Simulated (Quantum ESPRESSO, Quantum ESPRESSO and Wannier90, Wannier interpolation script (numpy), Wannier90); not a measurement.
# Fe: Hall response at cheaper and tighter settings

Cheaper and tighter settings are run for Fe. Which results move, and what do they cost?

Program: Quantum ESPRESSO and Wannier90. Level of theory: PBE, plane waves, spinors with spin–orbit coupling; Wannier interpolation. Results are calculated unless marked as measured.

**What experiment says.** Anomalous Hall conductivity: 1032 S/cm (counted along the magnetisation); bulk iron, as quoted in X. Wang, D. Vanderbilt, J. R. Yates and I. Souza, arXiv:0708.0858 (2007), Table II.

Report form: the programs' logs are mostly left out.

## 1. Starting point

The structure is cubic, space group Im-3m (No. 229). The conventional cell has a = 2.840 Å, b = 2.840 Å, c = 2.840 Å, α = 90.00°, β = 90.00°, γ = 90.00°. Fe has 8 Fe at 2.46 Å nearest.

Coordinates:

```cif
data_structure
_symmetry_space_group_name_H-M 'P 1'
_symmetry_Int_Tables_number 1
_cell_length_a 2.4598
_cell_length_b 2.4598
_cell_length_c 2.4598
_cell_angle_alpha 109.471
_cell_angle_beta 109.471
_cell_angle_gamma 109.471
_cell_volume 11.46
loop_
_atom_site_label
_atom_site_type_symbol
_atom_site_fract_x
_atom_site_fract_y
_atom_site_fract_z
_atom_site_occupancy
Fe1 Fe 0.00000 0.00000 0.00000 1
```

The cell is taken from the Crystallography Open Database. 

## 2. Self-consistent run, Quantum ESPRESSO

Anomalous and spin Hall currents need spin–orbit coupling here, so the states are spinors from the start. The run fixes the density and the energy scale for the windows of the Wannier step. With the coupling on, the direction of the moments lowers the symmetry and decides which components may be finite.

Starting order: parallel moments, majority spin along (0.00, 0.00, 1.00).

File scf.in:

```
&control
  calculation = 'scf', prefix = 'w', outdir = './tmp', pseudo_dir = './pseudo'
/
&system
  ibrav = 0, nat = 1, ntyp = 1
  ecutwfc = 68
  occupations = 'smearing', smearing = 'fd', degauss = 0.003675
  nbnd = 29
  noncolin = .true., lspinorb = .true.
  starting_magnetization(1) = 0.262, angle1(1) = 0.0000, angle2(1) = 0.0000
/
&electrons
  conv_thr = 1e-09, mixing_beta = 0.4, mixing_mode = 'plain', electron_maxstep = 100
/
CELL_PARAMETERS angstrom
 -1.42016333 1.42016333 1.42016333
 1.42016333 -1.42016333 1.42016333
 1.42016333 1.42016333 -1.42016333
ATOMIC_SPECIES
 Fe 1.0 Fe.upf
ATOMIC_POSITIONS crystal
 Fe 0.00000000 0.00000000 0.00000000
K_POINTS automatic
 8 8 8 0 0 0
```

The run is started by

```sh
$ OMP_NUM_THREADS=1 mpirun -n 8 pw.x -nk 8 -in scf.in > scf.out
```

It took 6.1 s on 8 MPI ranks of Arm Neoverse V2, shared host.

Read from the output:

* Fermi energy: 18.34 eV
* magnetization: 0, 0, 2.36 μB
* absolute magnetization: 2.52 μB

The run ends ferromagnetic, in the typed pattern.

## 3. Non-self-consistent run

This interface needs every point of a uniform mesh, without symmetry, and many empty states for the outer window.

File nscf.in:

```
&control
  calculation = 'nscf', prefix = 'w', outdir = './tmp', pseudo_dir = './pseudo', verbosity = 'low'
/
&system
  ibrav = 0, nat = 1, ntyp = 1
  ecutwfc = 68
  occupations = 'smearing', smearing = 'fd', degauss = 0.003675
  nbnd = 46
  noncolin = .true., lspinorb = .true.
  starting_magnetization(1) = 0.262, angle1(1) = 0.0000, angle2(1) = 0.0000
  nosym = .true., noinv = .true.
/
&electrons
  conv_thr = 1e-09, mixing_beta = 0.4, mixing_mode = 'plain', electron_maxstep = 100, diago_full_acc = .true.
/
CELL_PARAMETERS angstrom
 -1.42016333 1.42016333 1.42016333
 1.42016333 -1.42016333 1.42016333
 1.42016333 1.42016333 -1.42016333
ATOMIC_SPECIES
 Fe 1.0 Fe.upf
ATOMIC_POSITIONS crystal
 Fe 0.00000000 0.00000000 0.00000000
K_POINTS crystal
216
 0.0000000000 0.0000000000 0.0000000000 0.00462963
 0.0000000000 0.0000000000 0.1666666667 0.00462963
 0.0000000000 0.0000000000 0.3333333333 0.00462963
 ... (the rest of the uniform mesh)
```

The run is started by

```sh
$ OMP_NUM_THREADS=1 mpirun -n 8 pw.x -nk 8 -in nscf.in > nscf.out
```

Wall time 16 s (8 MPI ranks); 2.1 min of CPU time.

## 4. Overlaps, projections and spin matrices

Overlaps between neighbouring points give spreads and the position operator; the spin matrices serve the spin current.

File pw2wan.in:

```
&inputpp
  outdir = './tmp', prefix = 'w', seedname = 'w'
  write_mmn = .true., write_amn = .true., write_spn = .true., spn_formatted = .true., write_uHu = .true.
/
```

The run is started by

```sh
$ OMP_NUM_THREADS=1 mpirun -n 8 pw2wannier90.x -in pw2wan.in > pw2wannier90.out
```

Elapsed: 27 s, on 8 MPI ranks.

## 5. Wannier90

Wannier90 first disentangles the subspace, then fixes the gauge.

File w.win:

```
num_wann = 18
num_bands = 38
exclude_bands = 1-8
dis_win_max = 69.5
dis_froz_max = 20.34
dis_num_iter = 200
dis_conv_tol = 1e-7
dis_mix_ratio = 0.8
num_iter = 200
conv_tol = 1e-6
conv_window = 4
num_print_cycles = 50
guiding_centres = true
spinors = true
spn_formatted = true
write_u_matrices = true
begin projections
f=0.000000,0.000000,0.000000:s;p;d
end projections
begin unit_cell_cart
ang
 -1.42016333 1.42016333 1.42016333
 1.42016333 -1.42016333 1.42016333
 1.42016333 1.42016333 -1.42016333
end unit_cell_cart
begin atoms_frac
Fe 0.00000000 0.00000000 0.00000000
end atoms_frac
mp_grid = 6 6 6
begin kpoints
 0.0000000000 0.0000000000 0.0000000000
 0.0000000000 0.0000000000 0.1666666667
 0.0000000000 0.0000000000 0.3333333333
 ... (the rest of the uniform mesh)
end kpoints
```

The run is started by

```sh
$ OMP_NUM_THREADS=1 mpirun -n 8 wannier90.x w > wannier90.out
```

This step gave:

```
gauge-invariant spread : 9.736 Å²
diagonal spread        : 3.80e-6 Å²
off-diagonal spread    : 6.154 Å²
total spread           : 15.89 Å²
```

Interpolated by postw90 (geninterp) along a path through the zone, the model misses the run's bands near the Fermi energy by 14 meV r.m.s. (68 meV at most).

## 6. Interpolation on dense meshes

The Berry curvature peaks sharply where spin–orbit coupling splits states near the Fermi energy, so the sum is repeated on finer meshes, and a temperature smooths the occupation step.

A script takes Wannier90's subspace and gauge as they are, with no iterations of its own, and reads the exact spin matrices. Pairs of states closer than 0.02 eV are damped in the spin and orbital sums (the key broadening serves the optics alone). Meshes are rounded to multiples of the Wannier mesh, and the results are averaged over the point group, which imposes its zeros and equalities. Vectors are given as (σ_yz, σ_zx, σ_xy). The axis is that of the majority spin, which the programs print as a positive magnetization (up less down electrons); the magnetic moment of electrons points against their spin, so papers that count along it give the other sign.

File berry.in:

```
seed = w
model = wannier90
reduce_mesh = true
fermi_energy = 18.34202
temperature = 300
threads = 8
electrons = 8
moments = -0.000 -0.000 2.433
meshes = 48 48 48  102 102 102  156 156 156
outer_window = 9.76 69.5
frozen_window = 9.76 20.34
broadening = 0.1
plane = -0.0 -0.5 -0.5  0 1 0  0 0 1
plane_points = 61
node_window = 0.2
node_mesh = 14
```

The run is started by

```sh
$ python berry.py berry.in
```

Run time: 39 s. Hardware: 8 threads; peak memory 0.33 GiB; 4.5 min of CPU time.

Counting electrons on the dense mesh moves the Fermi energy by -21 meV from the typed one; the mesh and smearing of the self-consistent run and the miss of the model all enter. All sums of the script use the moved value.

The model follows the run's bands within 1.5 eV of the Fermi energy to 14 meV r.m.s. and 68 meV at worst, inside the 50 and 400 meV that were set as limits.

On the meshes from coarse to fine the Hall conductivity along the spin axis at 300 K reads -787, -861 and -799 S/cm. The last step changes it by about 8 %.

On the meshes from coarse to fine the spin Hall component z:xy at 300 K reads 38, 66 and 46 (hbar/e) S/cm. The last step changes it by about 44 %, so the sum is not converged.

T = 300 K, mesh [156, 156, 156]. The anomalous Hall conductivity, xy by shift of the Fermi energy, zero at the neutral filling:

```csv
shift of the Fermi energy (eV),"anomalous Hall conductivity, xy (S/cm)"
-1.50,398
-1.35,292
-1.20,-853
-1.05,-1387
-0.95,-1123
-0.80,437
-0.65,354
-0.50,-118
-0.35,-349
-0.20,-516
-0.05,-864
0.00,-799
0.05,-687
0.20,-689
0.35,-413
0.50,-383
0.65,-379
0.80,-356
0.95,-360
1.05,-333
1.20,-355
1.35,-393
1.50,-451
```

T = 300 K, mesh [156, 156, 156]. Spin Hall conductivity, z:xy against shift of the Fermi energy, zero at the neutral filling:

```csv
shift of the Fermi energy (eV),"spin Hall conductivity, z:xy ((hbar/e) S/cm)"
-1.50,-146
-1.35,-320
-1.20,-127
-1.05,296
-0.95,844
-0.80,30
-0.65,-42.9
-0.50,21.9
-0.35,114
-0.20,158
-0.05,77
0.00,46.2
0.05,25
0.20,-2.7
0.35,-83.9
0.50,-89.1
0.65,-91.3
0.80,-85.3
0.95,-71.6
1.05,-57.6
1.20,-37
1.35,-13.9
1.50,17.3
```

## 7. SCF on spinors, Quantum ESPRESSO

The chain is run anew with the cutoff, the self-consistent mesh, the Wannier mesh and the top of the frozen window raised together, so their effects aren't told apart.

Starting order: parallel moments, majority spin along (0.00, 0.00, 1.00).

scf.in, as its differences from that of step 2:

```diff
@@ -5,3 +5,3 @@
   ibrav = 0, nat = 1, ntyp = 1
-  ecutwfc = 68
+  ecutwfc = 77
   occupations = 'smearing', smearing = 'fd', degauss = 0.003675
@@ -23,2 +23,2 @@
 K_POINTS automatic
- 8 8 8 0 0 0
+ 10 10 10 0 0 0
```

The run is started by

```sh
$ OMP_NUM_THREADS=1 mpirun -n 8 pw.x -nk 8 -in scf.in > scf.out
```

Run time: 11 s. Hardware: 8 MPI ranks.

Read from the output:

```yaml
fermi_energy: 18.34 eV
magnetization: 0, 0, 2.17 μB
absolute_magnetization: 2.33 μB
```

The run ends ferromagnetic, in the typed pattern.

Against the run before, the free energy moves by -403 meV an atom.

## 8. Wannier90

Wannier90 is run for this member, with up to 200 localisation steps.

w.win, as its differences from that of step 5:

```diff
@@ -3,4 +3,4 @@
 exclude_bands = 1-8
-dis_win_max = 69.5
-dis_froz_max = 20.34
+dis_win_max = 70.02
+dis_froz_max = 21.34
 dis_num_iter = 200
@@ -28,7 +28,7 @@
 end atoms_frac
-mp_grid = 6 6 6
+mp_grid = 7 7 7
 begin kpoints
  0.0000000000 0.0000000000 0.0000000000
- 0.0000000000 0.0000000000 0.1666666667
- 0.0000000000 0.0000000000 0.3333333333
+ 0.0000000000 0.0000000000 0.1428571429
+ 0.0000000000 0.0000000000 0.2857142857
  ... (the rest of the uniform mesh)
```

The run is started by

```sh
$ OMP_NUM_THREADS=1 mpirun -n 8 wannier90.x w > wannier90.out
```

Numbers from this step:

```yaml
gauge_invariant_spread: 9.916 Å²
diagonal_spread: 4.79e-6 Å²
off_diagonal_spread: 6.215 Å²
total_spread: 16.13 Å²
```

Interpolated by postw90 (geninterp) along a path through the zone, the model misses the run's bands near the Fermi energy by 6.8 meV r.m.s. (38 meV at most).

## 9. Sums over the zone

The same sums are made on Wannier90's model.

File berry.in:

```
seed = w
model = wannier90
reduce_mesh = true
fermi_energy = 18.33788
temperature = 300
threads = 8
electrons = 8
moments = -0.000 0.000 2.242
meshes = 49 49 49  105 105 105  154 154 154
outer_window = 9.77 70.02
frozen_window = 9.77 21.34
broadening = 0.1
plane = -0.0 -0.5 -0.5  0 1 0  0 0 1
plane_points = 61
node_window = 0.2
node_mesh = 14
```

The run is started by

```sh
$ python berry.py berry.in
```

It took 41 s on 8 threads; peak memory 0.49 GiB.

The model follows the run's bands within 1.5 eV of the Fermi energy to 6.8 meV r.m.s. and 38 meV at worst, inside the 50 and 400 meV that were set as limits.

On the meshes from coarse to fine the Hall conductivity along the spin axis at 300 K reads -762, -744 and -745 S/cm. The last step changes it by under 1 %, so at the Fermi energy the sum has settled for this model.

On the meshes from coarse to fine the spin Hall component z:xy at 300 K reads 120, 117 and 112 (hbar/e) S/cm. The last step changes it by about 5 %, in the same direction as the step before and not much less, so it is still drifting.

## 10. The state with spin–orbit coupling, Quantum ESPRESSO

Starting order: parallel moments, majority spin along (0.00, 0.00, 1.00).

scf.in, as its differences from that of step 7:

```diff
@@ -5,3 +5,3 @@
   ibrav = 0, nat = 1, ntyp = 1
-  ecutwfc = 77
+  ecutwfc = 90
   occupations = 'smearing', smearing = 'fd', degauss = 0.003675
@@ -23,2 +23,2 @@
 K_POINTS automatic
- 10 10 10 0 0 0
+ 13 13 13 0 0 0
```

The run is started by

```sh
$ OMP_NUM_THREADS=1 mpirun -n 8 pw.x -nk 8 -in scf.in > scf.out
```

Elapsed: 27 s, on 8 MPI ranks.

Read from the output:

```
Fermi energy           : 18.35 eV
magnetization          : 0, 0, 2.26 μB
absolute magnetization : 2.4 μB
```

The run ends ferromagnetic, in the typed pattern.

Against the run before, the free energy moves by -42 meV an atom.

## 11. Wannier90

w.win, as its differences from that of step 8:

```diff
@@ -3,4 +3,4 @@
 exclude_bands = 1-8
-dis_win_max = 70.02
-dis_froz_max = 21.34
+dis_win_max = 68.31
+dis_froz_max = 22.35
 dis_num_iter = 200
@@ -28,7 +28,7 @@
 end atoms_frac
-mp_grid = 7 7 7
+mp_grid = 8 8 8
 begin kpoints
  0.0000000000 0.0000000000 0.0000000000
- 0.0000000000 0.0000000000 0.1428571429
- 0.0000000000 0.0000000000 0.2857142857
+ 0.0000000000 0.0000000000 0.1250000000
+ 0.0000000000 0.0000000000 0.2500000000
  ... (the rest of the uniform mesh)
```

The run is started by

```sh
$ OMP_NUM_THREADS=1 mpirun -n 8 wannier90.x w > wannier90.out
```

Numbers from this step:

- gauge-invariant spread: 10.28 Å²
- diagonal spread: 4.34e-6 Å²
- off-diagonal spread: 6.388 Å²
- total spread: 16.67 Å²

Interpolated by postw90 (geninterp) along a path through the zone, the model misses the run's bands near the Fermi energy by 3.3 meV r.m.s. (16 meV at most).

## 12. Berry-phase sums

File berry.in:

```
seed = w
model = wannier90
reduce_mesh = true
fermi_energy = 18.34992
temperature = 300
threads = 8
electrons = 8
moments = -0.000 -0.000 2.322
meshes = 48 48 48  104 104 104  160 160 160
outer_window = 9.76 68.31
frozen_window = 9.76 22.35
broadening = 0.1
plane = -0.0 -0.5 -0.5  0 1 0  0 0 1
plane_points = 61
node_window = 0.2
node_mesh = 14
```

The run is started by

```sh
$ python berry.py berry.in
```

Run time: 47 s. Hardware: 8 threads; peak memory 0.71 GiB; 4.9 min of CPU time.

The model follows the run's bands within 1.5 eV of the Fermi energy to 3.3 meV r.m.s. and 16 meV at worst, inside the 50 and 400 meV that were set as limits.

On the meshes from coarse to fine the Hall conductivity along the spin axis at 300 K reads -738, -748 and -755 S/cm. The last step changes it by under 1 %, so at the Fermi energy the sum has settled for this model.

On the meshes from coarse to fine the spin Hall component z:xy at 300 K reads 108, 113 and 107 (hbar/e) S/cm. The last step changes it by about 6 %.

## 13. The runs together

```csv
run,Hall conductivity along the spin axis (S/cm),spin Hall conductivity ((hbar/e) S/cm),"miss along the path near the Fermi energy, r.m.s. (eV)"
"925.2 eV, SCF 8×8×8, Wannier 6×6×6",-799,46,0.0142
"1047.6 eV, SCF 10×10×10, Wannier 7×7×7",-745,112,0.0068
"1224.5 eV, SCF 13×13×13, Wannier 8×8×8",-755,107,0.0033
```

(Part 1 of 2 ends here.)

[Logs and program files are shortened in this print: banners, set-up blocks, solver, clock and traceback lines can be left out without a mark of their own.]

[Logs are printed without paths, hosts, clocks, repeated set-up lines and the standing remarks that a program may print on its own settings, such as how far it seeks lower states.]

[Hosts, paths, dates, database ids (printed as entryN), source tags and the programs' standing remarks are cut or masked in the printed files.]

[Where a cell is said to come from a database of computed structures, the database is the Materials Project.]

[Lattice constants of own cells that a recipe calls measured were typed without a cited source.]

[This study's Quantum ESPRESSO runs used version 7.5.]
